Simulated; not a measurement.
**Sr2Ta2O7 (Cmcm): the dielectric response by several routes**

Aim: the electronic dielectric constant of Sr2Ta2O7 (Cmcm) by perturbation theory, a sum over states and the RPA step of G0W0.

Calculated with an electronic-structure code; linear response on LDA, plane waves, PAW.

## (1) Starting point

It takes space group Cmcm (No. 63, orthorhombic). The conventional cell has a = 3.961 Å, b = 27.373 Å, c = 5.711 Å, α = 90.00°, β = 90.00°, γ = 90.00°. Nearest to Sr lie 6 O at 2.49 to 2.58 Å. Nearest to Sr lie 12 O at 2.62 to 2.86 Å. Nearest to Ta lie 6 O at 1.87 to 2.15 Å. Ta has 6 O at 1.91 to 2.07 Å nearest. O has 2 Ta at 2.07 Å and 4 Sr at 2.84 Å nearest. Nearest to O lie 2 Ta at 1.99 Å and 3 Sr at 2.73 to 2.86 Å. Farther neighbours and most contacts between anions are not listed.

The cell and positions are those that the Materials Project relaxed with its own functionals (PBE, PBE+U or r2SCAN), kept fixed. Spin-orbit coupling is left out unless a step names it. The default PAW set here is soft_2. Its files were made with PBE.

## (2) Response to a homogeneous field

The response to a uniform field gives ε∞, a yardstick for the screening that GW builds on its mesh.

This step: dielectric response by perturbation theory, LDA, plane waves, PAW.

input.yaml reads:

```yaml
crystal:
  lattice:
    - [1.98040119, -13.6865885, 0.0]
    - [1.98040119, 13.6865885, 0.0]
    - [0.0, 0.0, 5.7114251]
  atoms:
    - { symbol: Sr, position: [0.28630084, 0.71369916, 0.75] }
    - { symbol: Sr, position: [0.71369916, 0.28630084, 0.25] }
    - { symbol: Sr, position: [0.44684556, 0.55315444, 0.25] }
    - { symbol: Sr, position: [0.55315444, 0.44684556, 0.75] }
    - { symbol: Ta, position: [0.84052799, 0.15947201, 0.25] }
    - { symbol: Ta, position: [0.15947201, 0.84052799, 0.75] }
    - { symbol: Ta, position: [0.94508996, 0.05491004, 0.75] }
    - { symbol: Ta, position: [0.05491004, 0.94508996, 0.25] }
    - { symbol: O, position: [0.0, 0.0, 0.0] }
    - { symbol: O, position: [0.0, 0.0, 0.5] }
    - { symbol: O, position: [0.54672489, 0.45327511, 0.25] }
    - { symbol: O, position: [0.45327511, 0.54672489, 0.75] }
    - { symbol: O, position: [0.90089705, 0.09910295, 0.0081092] }
    - { symbol: O, position: [0.09910295, 0.90089705, 0.9918908] }
    - { symbol: O, position: [0.09910295, 0.90089705, 0.5081092] }
    - { symbol: O, position: [0.90089705, 0.09910295, 0.4918908] }
    - { symbol: O, position: [0.79384552, 0.20615448, 0.48829209] }
    - { symbol: O, position: [0.20615448, 0.79384552, 0.51170791] }
    - { symbol: O, position: [0.20615448, 0.79384552, 0.98829209] }
    - { symbol: O, position: [0.79384552, 0.20615448, 0.01170791] }
    - { symbol: O, position: [0.35098329, 0.64901671, 0.25] }
    - { symbol: O, position: [0.64901671, 0.35098329, 0.75] }
kpoints:
  mp_grid: { grid: [6, 6, 4] }
hamiltonian:
  xc: lda
scf:
  occupations: { method: fixed }
dielectric: {}
```

Command:

```sh
> dft run input.yaml --threads 24 --pin off --max-ram 82944MiB --backend cuda --events-out ev --progress --plain --runs-dir out --devices 1 --max-vram 78GiB
```

Numbers of over 12 decimals in the logs are rounded to 6 here.

Output:

```text
GPUs: using 1 of 1 available (devices: 1).
Engine: dft, aarch64-unknown-linux-gnu
Pseudopotentials: kind: paw
Pseudopotential: Sr, paw, valence charge 10, recommended cutoff 420 eV (normal), Sr.paw
Pseudopotential: Ta, paw, valence charge 13, recommended cutoff 420 eV (normal), Ta.paw
Pseudopotential: O, paw, valence charge 6, recommended cutoff 420 eV (normal), O.paw
Functional definition: SPW92
  exchange = slater_x
  correlation = pw_c
concurrent solve slots: 19 of 24 are kept, ahead of what memory takes: no pass of the eigensolver takes more rounds on 19
[...]
Crystal: 22 atoms, lattice volume = 309.616 Å³
Basis set: ecut = 420 eV, 6073 PW (Γ), exchange–correlation on 192×192×80 points (8 copies of the dense FFT grid, shifted against one another)
Bands: 110, of which v1, the nominal top of the filled ones, is band 88 counted from 1 (87 counted from 0)
Symmetry: 8 space group operations
k-points: 76 of 144 (irreducible under 1 space group operation, time reversal used)
Non-local potential: Sr, projectors of the file, l = 0: 3, l = 1: 2, l = 2: 2
Non-local potential: Ta, projectors of the file, l = 0: 3, l = 1: 2, l = 2: 2, l = 3: 1
Non-local potential: O, projectors of the file, l = 0: 2, l = 1: 2, l = 2: 1
PAW form: soft (Blöchl's): semilocal exchange-correlation on the pseudo side does not see the compensation charge
PAW frozen core: Sr, regenerated for the run's functional, and the local potential with it (the file was generated under x = pbe(κ = 0.804, μ = 0.219515), c = pbe(β = 0.066725))
PAW frozen core: Ta, regenerated for the run's functional, and the local potential with it (the file was generated under x = pbe(κ = 0.804, μ = 0.219515), c = pbe(β = 0.066725))
PAW frozen core: O, regenerated for the run's functional, and the local potential with it (the file was generated under x = pbe(κ = 0.804, μ = 0.219515), c = pbe(β = 0.066725))
PAW one-centre angular grid: Sr, 110 points (default); XC on 64 Gauss nodes
PAW one-centre angular grid: Ta, 590 points (default); XC on 64 Gauss nodes
PAW one-centre angular grid: O, 110 points (default); XC on 64 Gauss nodes
Initial density: superposition of atomic densities (neutral atoms: chi_scale 0, normalization atom), corrected by the library's trained network
Initial wavefunctions: pseudopotential atomic-orbital guess
[...]
Functional: x = slater, c = lda
SCF iter   1: F=—  HF=-60315.485693 eV  |F-HF|=—  |Δ(HF+E_count)|=         —  Δρ=1.91e-2  dr2=1.18e0  ethr=1.77e-3  ⟨swp⟩=5.0  Hψ=33110  notcnv=0  defer=1493
preconditioner: auto → Resta (q_TF=auto, 2.483 Å⁻¹)  ε∞=4.6  [insulator: Δε(μ)=2.575 eV  Ē_g=13.047 eV  n_scr=78 (ndim 8)  ℏωp=24.6 eV  f_vac=0.075  ε∞_Penn≈4.6]
SCF iter   2: F=—  HF=-60315.253088 eV  |F-HF|=—  |Δ(HF+E_count)|=   2.33e-1  Δρ=7.21e-3  dr2=9.43e-2  ethr=6.68e-4  ⟨swp⟩=2.2  Hψ=13261  notcnv=0  defer=1482
[...]
SCF iter  15: F=-60315.227609 eV  HF=-60315.227609 eV  |F-HF|=1.46e-11  |Δ(HF+E_count)|=  7.28e-12  Δρ=2.49e-8  dr2=3.50e-12  ethr=1.00e-12  ⟨swp⟩=2.0  Hψ=18131  notcnv=0
SCF 1 converged in 15 iterations: F = -60315.227609 eV  dr2 = 3.50e-12
  greatest PAW one-centre occupation: 1.000 electrons in one spin orbital (limit 2), on the Ta atom at site 5 (counted from 0), in its partial waves of l = 0
the response reads at least the filled bands of the reference SCF and the lowest empty band at each k-point, and that SCF's band table does not vouch for those bands. The notice of the band table in this run's record says why
[...]
NSCF: frozen V_eff on 1 k-points
[...]
NSCF: frozen V_eff on 1 k-points
[...]
DFPT response loops at Γ: preconditioner auto → Resta (q_TF=auto, 2.483 Å⁻¹)  ε∞=4.5 (no band partly filled); β = 1.00, the filter's whole step (`scf.mixing.beta` (0.50) is not read by the response loops at its default; to damp them type it under 1.00, their step now; it binds the ground state too); Broyden in place of MSR1
── the response to a field inside a basis, on 8×8×6 k-points: an SCF that follows is theirs, and a resumed run solves both again ──
[...]
Bands: 89, of which v1, the nominal top of the filled ones, is band 88 counted from 1 (87 counted from 0)
k-points: 60 of 384
[...]
SCF 1 converged in 6 iterations: F = -60314.887667 eV  dr2 = 1.25e-8
[...]
SCF converged after 15 iterations
[...]
k-point 75: bands = ["-59.2900", "-59.2900", "-59.0169", "-59.0169", "-25.9396", "-25.9396", "-25.9004", "-25.9004", "-25.8826", "-25.8826", "-25.6841", "-25.6841", "-25.6567", "-25.6567", "-25.5930", "-25.5930", "-24.4357", "-24.4357", "-23.9921", "-23.9921", "-9.5233", "-9.5233", "-9.0606", "-9.0606", "-8.4985", "-8.4985", "-8.3522", "-8.3522", "-8.0961", "-8.0961", "-7.8555", "-7.8555", "-7.5459", "-7.5459", "-6 [...]
--- Dielectric response (ions clamped): 3 representative field directions + reference, inside a basis on a mesh of 384 k-points (Σ response iterations 18) ---
  ε∞ (high-frequency dielectric tensor):
        4.681048    -0.000000    -0.000000
       -0.000000     4.258286     0.000000
       -0.000000     0.000000     4.619747
  Born effective charges Z* (e; rows j = field, columns β = displacement):
    site 0:
         2.58457   -0.00000   -0.00000
         0.00000    2.82255    0.00000
         0.00000    0.00000    2.76010
    site 1:
         2.58457   -0.00000   -0.00000
         0.00000    2.82255    0.00000
         0.00000    0.00000    2.76010
    site 2:
         2.56208    0.00000    0.00000
         0.00000    2.11465    0.00000
         0.00000    0.00000    2.61443
    site 3:
         2.56208    0.00000    0.00000
         0.00000    2.11465    0.00000
         0.00000    0.00000    2.61443
    site 4:
         7.49213   -0.00000   -0.00000
        -0.00000    6.64115    0.00000
        -0.00000    0.00000    6.12062
    site 5:
         7.49213   -0.00000   -0.00000
        -0.00000    6.64115    0.00000
        -0.00000    0.00000    6.12062
    site 6:
         7.62278   -0.00000   -0.00000
        -0.00000    5.74827    0.00000
        -0.00000    0.00000    8.08719
    site 7:
         7.62278   -0.00000   -0.00000
        -0.00000    5.74827    0.00000
        -0.00000    0.00000    8.08719
    site 8:
        -1.97881    0.00000    0.00000
         0.00000   -2.97432    1.39359
         0.00000    1.74462   -3.62364
    site 9:
        -1.97881    0.00000    0.00000
         0.00000   -2.97432   -1.39359
         0.00000   -1.74462   -3.62364
    site 10:
        -5.79357    0.00000    0.00000
         0.00000   -1.31170   -0.00000
         0.00000   -0.00000   -1.75861
    site 11:
        -5.79357    0.00000    0.00000
         0.00000   -1.31170   -0.00000
         0.00000   -0.00000   -1.75861
    site 12:
        -1.65192    0.00000    0.00000
[...]
site 13:
[...]
site 14:
[...]
site 15:
[...]
site 16:
[...]
site 17:
[...]
site 18:
        -1.71332   -0.00000    0.00000
        -0.00000   -2.73179    1.05765
        -0.00000    1.07015   -2.73943
    site 19:
        -1.71332   -0.00000    0.00000
        -0.00000   -2.73179    1.05765
        -0.00000    1.07015   -2.73943
    site 20:
        -5.75869    0.00000    0.00000
        -0.00000   -1.63952   -0.00000
        -0.00000   -0.00000   -1.24659
    site 21:
        -5.75869    0.00000    0.00000
        -0.00000   -1.63952   -0.00000
        -0.00000   -0.00000   -1.24659
  Z* charge neutrality: 2.139e-2 e pre-enforcement
  solved inside a basis spanned on kpoints, on 8×8×6 k-points, taken by the longest dipole's decay: ε∞ is read to err by 2.6e-2, Z* by 8.1e-2 e (field_mesh: kpoints solves on kpoints); Z* is corrected for what the basis lacks
```

Run time: 32 s. Hardware: 1 × NVIDIA GB200 (shared by 2 runs) with 24 threads of Arm Neoverse V2, shared host; peak memory 10 GiB.

In the SCF lines HF is the Harris–Foulkes energy and dr2 the Hartree energy of the density residual, in eV; the loop may stop once dr2 is under the threshold and the program's other checks hold. Hψ counts applications of the Hamiltonian.

Numbers from this step:

| Property | Result |
| --- | --- |
| stated error of ε∞ | 0.026 |

One over ε∞ averages 0.22, near the quarter of exact exchange in PBE0.

High-frequency dielectric tensor:

```
4.68 0.00 0.00
0.00 4.26 0.00
0.00 0.00 4.62
```

Born effective charge (e), principal values of the symmetric part by kind of site:

```tsv
atom	atoms with these values	low	middle	high	mean
Sr1	2	2.58	2.76	2.82	2.72
Sr3	2	2.11	2.56	2.61	2.43
Ta5	2	6.12	6.64	7.49	6.75
Ta7	2	5.75	7.62	8.09	7.15
O9	2	-4.90	-1.98	-1.70	-2.86
O11	2	-5.79	-1.76	-1.31	-2.95
O13	4	-5.20	-1.65	-1.51	-2.79
O17	4	-3.80	-1.71	-1.67	-2.39
O21	2	-5.76	-1.64	-1.25	-2.88
```

In full for O11:

```
-5.79  0.00  0.00
 0.00 -1.31  0.00
 0.00  0.00 -1.76
```

## (3) Independent-particle spectrum

The independent-particle spectrum shows where the oscillator strength lies, before excitons and local fields.

This step: independent-particle optics on LDA, plane waves, PAW.

input.yaml, as its differences from that of step 2:

```diff
@@ -34,2 +34,4 @@
   occupations: { method: fixed }
-dielectric: {}
+  n_extra_bands: 212
+output:
+  optics: { e_range: [0, 25], de: 0.1, sigma: 0.2 }
```

Output:

```text
basis.fft_grid_basis auto: the FFT boxes are laid along the combinations [[1, 1, 0], [0, 1, 0], [0, 0, 1]] of the cell's own vectors, 3.961, 13.829 and 5.711 Å long. The dense box has 27×96×40 points. Along the cell's own vectors, as sized, it would have 96×96×40, 3.56 times as many. Of the 8 symmetry operations that the crystal satisfies within crystal.symmetry.tolerance (time reversal apart; of a slab, those that k [...]
[...]
GPUs: using 1 of 1 available (devices: 1).
[...]
Crystal: 22 atoms, lattice volume = 309.616 Å³
Basis set: ecut = 420 eV, 6073 PW (Γ), FFT grids on a1+a2, a2, a3
Bands: 300, of which v1, the nominal top of the filled ones, is band 88 counted from 1 (87 counted from 0)
Symmetry: 8 space group operations
[...]
k-points: 39 of 144
[...]
SCF iter   1: F=—  HF=-60315.485461 eV  |F-HF|=—  |Δ(HF+E_count)|=         —  Δρ=1.91e-2  dr2=1.17e0  ethr=1.77e-3  ⟨swp⟩=4.9  Hψ=41896  notcnv=0  defer=8173
[...]
SCF iter   5: F=—  HF=-60315.227373 eV  |F-HF|=—  |Δ(HF+E_count)|=   8.10e-4  Δρ=2.37e-4  dr2=1.87e-4  ethr=2.52e-6  ⟨swp⟩=2.0  Hψ=5323  notcnv=0  defer=8184
[...]
SCF 1 converged in 14 iterations: F = -60315.227602 eV  dr2 = 8.63e-12
[...]
SCF converged after 14 iterations
[...]
```

The job ended after 25 s (1 × NVIDIA GB200 (shared by 2 runs) with 24 threads; peak memory 10 GiB).

This step gave:

```yaml
eps_infinity_without_local_fields_xx_yy_zz: 4.853, 4.749, 5.022
electrons_in_the_f_sum_xx_yy_zz: 137.3, 137.3, 137.4
bands_in_the_explicit_sum_the_static_value_is_completed_to_all_bands: 300
```

The sum gives ε∞ = 4.85, 4.75 and 5.02 without local fields.

The ε₂ has structure finer than the step of the table below, so its rows give means over 1 eV, whole bins alone (the curve runs from 0 to 25 eV). Peaks (eV: height): xx 5.8: 6.44, 10.4: 4.32, 23.0: 2.84; yy 5.7: 6.64, 8.6: 5.61, 23.1: 2.73; zz 6.0: 8.42, 8.7: 5.03, 22.1: 3.05.

Independent particles, no local fields, Gaussian width 0.2 eV. The ε₂ by photon energy; means over each step:

```tsv
photon energy (eV)	xx	yy	zz
2	0	0	0
3	0.0323	5.9e-4	0.0114
4	2.31	1.75	2.12
5	5.38	4.37	4.82
6	5.38	5.63	7.69
7	2.64	3.13	3.13
8	3.27	3.89	3.21
9	3.69	4.75	4.41
10	4.13	4.21	4.14
11	3.71	2.79	3.45
12	2.63	2.17	2.31
13	1.82	1.45	1.58
14	1.30	1.28	1.18
15	1.04	1.02	1.01
16	1.08	1.34	1.11
17	1.16	1.08	0.988
18	1.08	1.09	1.01
19	1.20	1.30	1.16
20	1.51	1.62	1.24
21	1.53	1.79	1.71
22	2.07	2.15	2.75
23	2.53	2.42	2.43
24	1.42	1.46	1.34
```

The loss function has structure finer than the step of the table below, so its rows give means over 1 eV, whole bins alone (the curve runs from 0 to 25 eV). Peaks (eV: height): xx 6.5: 0.290, 13.8: 0.778, 14.6: 0.815, 19.9: 0.446, 22.1: 0.440, 24.1: 0.822; yy 14.4: 0.757, 16.4: 0.596; zz 7.1: 0.371, 13.9: 0.807, 24.6: 0.960.

Independent particles, no local fields, Gaussian width 0.2 eV. Table of loss function by photon energy; means over each step:

```tsv
photon energy (eV)	xx	yy	zz
2	0	0	0
3	6.9e-4	1.4e-5	2.3e-4
4	0.0320	0.0272	0.0270
5	0.0828	0.0665	0.0611
6	0.173	0.141	0.111
7	0.217	0.202	0.280
8	0.169	0.131	0.156
9	0.188	0.194	0.198
10	0.208	0.232	0.228
11	0.270	0.363	0.292
12	0.383	0.465	0.431
13	0.557	0.668	0.637
14	0.731	0.676	0.787
15	0.732	0.565	0.688
16	0.520	0.506	0.595
17	0.515	0.510	0.537
18	0.473	0.412	0.413
19	0.358	0.345	0.384
20	0.416	0.382	0.364
21	0.375	0.366	0.290
22	0.384	0.401	0.301
23	0.368	0.395	0.402
24	0.685	0.642	0.671
```

Independent particles, no local fields, Gaussian width 0.2 eV. Table of ε₁ by photon energy:

```tsv
photon energy (eV)	xx	yy	zz
0	4.82	4.71	4.99
1	4.91	4.79	5.08
2	5.22	5.07	5.39
3	6.05	5.75	6.19
4	8.56	8.39	8.95
5	6.17	6.95	7.73
6	1.73	2.81	3.21
7	2.43	2.33	0.468
8	3.20	4.11	3.51
9	2.54	1.10	1.38
10	1.57	0.451	0.888
11	0.140	-0.249	-0.196
12	-0.0627	-0.00886	-0.658
13	-0.224	0.213	-0.0466
14	0.410	0.531	0.320
15	0.599	0.904	0.669
16	1.03	0.881	0.741
17	0.985	0.980	0.919
18	1.05	1.21	1.24
19	1.40	1.46	1.33
20	1.08	1.21	1.29
21	1.40	1.39	1.71
22	0.777	0.754	1.18
23	0.318	0.519	-0.0854
24	-0.220	-0.386	-0.533
25	-0.497	-0.344	-0.239
```

## (4) RPA screening from the G0W0 run

Now the one-shot GW correction: screening in the RPA, then the self-energy of the levels asked for.

This step: G0W0 on LDA, plane waves, PAW.

input.yaml, as its differences from that of step 3:

```diff
@@ -29,3 +29,3 @@
 kpoints:
-  mp_grid: { grid: [6, 6, 4] }
+  mp_grid: { grid: [4, 4, 2] }
 hamiltonian:
@@ -34,4 +34,7 @@
   occupations: { method: fixed }
-  n_extra_bands: 212
-output:
-  optics: { e_range: [0, 25], de: 0.1, sigma: 0.2 }
+gw:
+  n_empty_bands: 924
+  ecut_chi: 120.0
+  qp_bands: [v4, c4]
+  qp_kpoints: band_edges
+  screening: { model: contour_deformation }
```

Output:

```text
GPUs: using 1 of 1 available (devices: 1).
[...]
Crystal: 22 atoms, lattice volume = 309.616 Å³
Basis set: ecut = 420 eV, 6073 PW (Γ)
Bands: 110, of which v1, the nominal top of the filled ones, is band 88 counted from 1 (87 counted from 0)
Symmetry: 8 space group operations
[...]
k-points: 14 of 32
[...]
7    90     12.9254   -14.7534    -4.7733   -20.8955  0.7768    14.3244    14.2942  root
     7    91     13.0911   -14.6939    -4.8589   -20.9548  0.7748    14.5259    14.4931  root
[...]
13    89     11.2291   -14.0001    -4.2873   -19.5361  0.7958    12.4953    12.4777  root
    13    90     11.2291   -14.0001    -4.2873   -19.5361  0.7958    12.4953    12.4777  root
    13    91     11.7532   -13.9070    -4.4673   -19.6788  0.7920    13.0789    13.0576  root
    13    92     11.7532   -13.9070    -4.4673   -19.6788  0.7920    13.0789    13.0576  root
[key lines of the parts left out:]
SCF converged after 9 iterations
```

It took 65 s on 1 × NVIDIA GB200 (shared by 2 runs) with 24 threads; peak memory 4.6 GiB.

This step gave:

```
bands summed                                 : 1012
RPA ε∞ on this mesh (eigenvalues)            : 4.120, 4.459, 4.702
plane waves in the screening matrix          : 925
G0W0 gap on the mesh                         : 4.584 eV
k of the valence top                         : 0, 0, 0
k of the conduction bottom                   : 0, 0, 0
starting gap on the mesh                     : 2.893 eV
least direct G0W0 gap on the computed points : 4.584 eV
```

The gap on the mesh goes from 2.89 eV to 4.58 eV, a correction of +1.69 eV. Between the two edge states, bare exchange in place of the xc potential would open the gap by 10.47 eV, and correlation takes back 8.78 eV.

Mean over the mesh in bins of 0.25 1/Å. Static inverse dielectric function, diagonal against length of q+G:

```tsv
length of q+G (Å⁻¹)	static inverse dielectric function, diagonal
0.11	0.245
0.29	0.260
0.51	0.285
0.76	0.340
1.02	0.403
1.26	0.465
1.50	0.525
1.75	0.584
2.01	0.640
2.26	0.686
2.50	0.727
2.76	0.764
3.00	0.794
3.26	0.822
3.50	0.844
3.75	0.864
4.00	0.881
4.25	0.897
4.50	0.912
4.75	0.925
5.00	0.936
5.25	0.946
5.50	0.955
```

## (5) The values together

Times are wall times on 1 × NVIDIA GB200 (shared by 2 runs) with 24 threads of Arm Neoverse V2, shared host, good to a factor of about two.

```tsv
method	mesh	ε∞, low	middle	high	mean	time
perturbation theory (local fields and xc kernel)	6×6×4 (response on 384 points)	4.26	4.62	4.68	4.52	32 s
sum over states (no local fields)	6×6×4	4.75	4.85	5.02	4.87	25 s
RPA with local fields, on the GW mesh	4×4×2	4.12	4.46	4.70	4.43	65 s
```

## (6) Outcome

* perturbation theory (local fields and xc kernel): 4.26, 4.62, 4.68
* sum over states (no local fields): 4.75, 4.85, 5.02
* RPA with local fields, on the GW mesh: 4.12, 4.46, 4.70

**Reading.** Mean Born effective charge: Sr1 2.72, Sr3 2.43, Ta5 6.75, Ta7 7.15, O9 -2.86, O11 -2.95 e. The most distinct maxima of the ε₂ (xx) lie at 5.8, 10.4 and 23.0 eV, the highest at 5.8 eV. The most distinct maxima of the loss function (xx) lie at 13.8, 14.6, 19.9, 22.1 and 24.1 eV, the highest at 24.1 eV. The sum without local fields gives 4.87 in the mean against 4.52 by perturbation theory; local fields lower ε∞ and the xc kernel gives part of it back, though the sum also carries the error of its own mesh. The RPA values on the 4×4×2 mesh average 0.98 times those of perturbation theory (means 4.43 and 4.52). Without the xc kernel RPA should lie a little lower, and the mean does, by little. LDA usually puts the gap too low, which tends to raise ε∞. Ions are clamped, so the lattice part of the static constant is not in these numbers.

[Paths, hosts, dates, memory and timing lines, banners, echoed tables and standing remarks are left out of the program output.]

[Logs are printed without paths, hosts, clocks, repeated set-up lines and the standing remarks that a program may print on its own settings, such as how far it seeks lower states.]

[Runs of the session that timed out or met a known fault of the program may be left out.]

[Cells called generated may have been cut or substituted from an entry of the Crystallography Open Database or the Materials Project.]

[Hosts, paths, dates, database ids (printed as entryN), source tags and the programs' standing remarks are cut or masked in the printed files.]
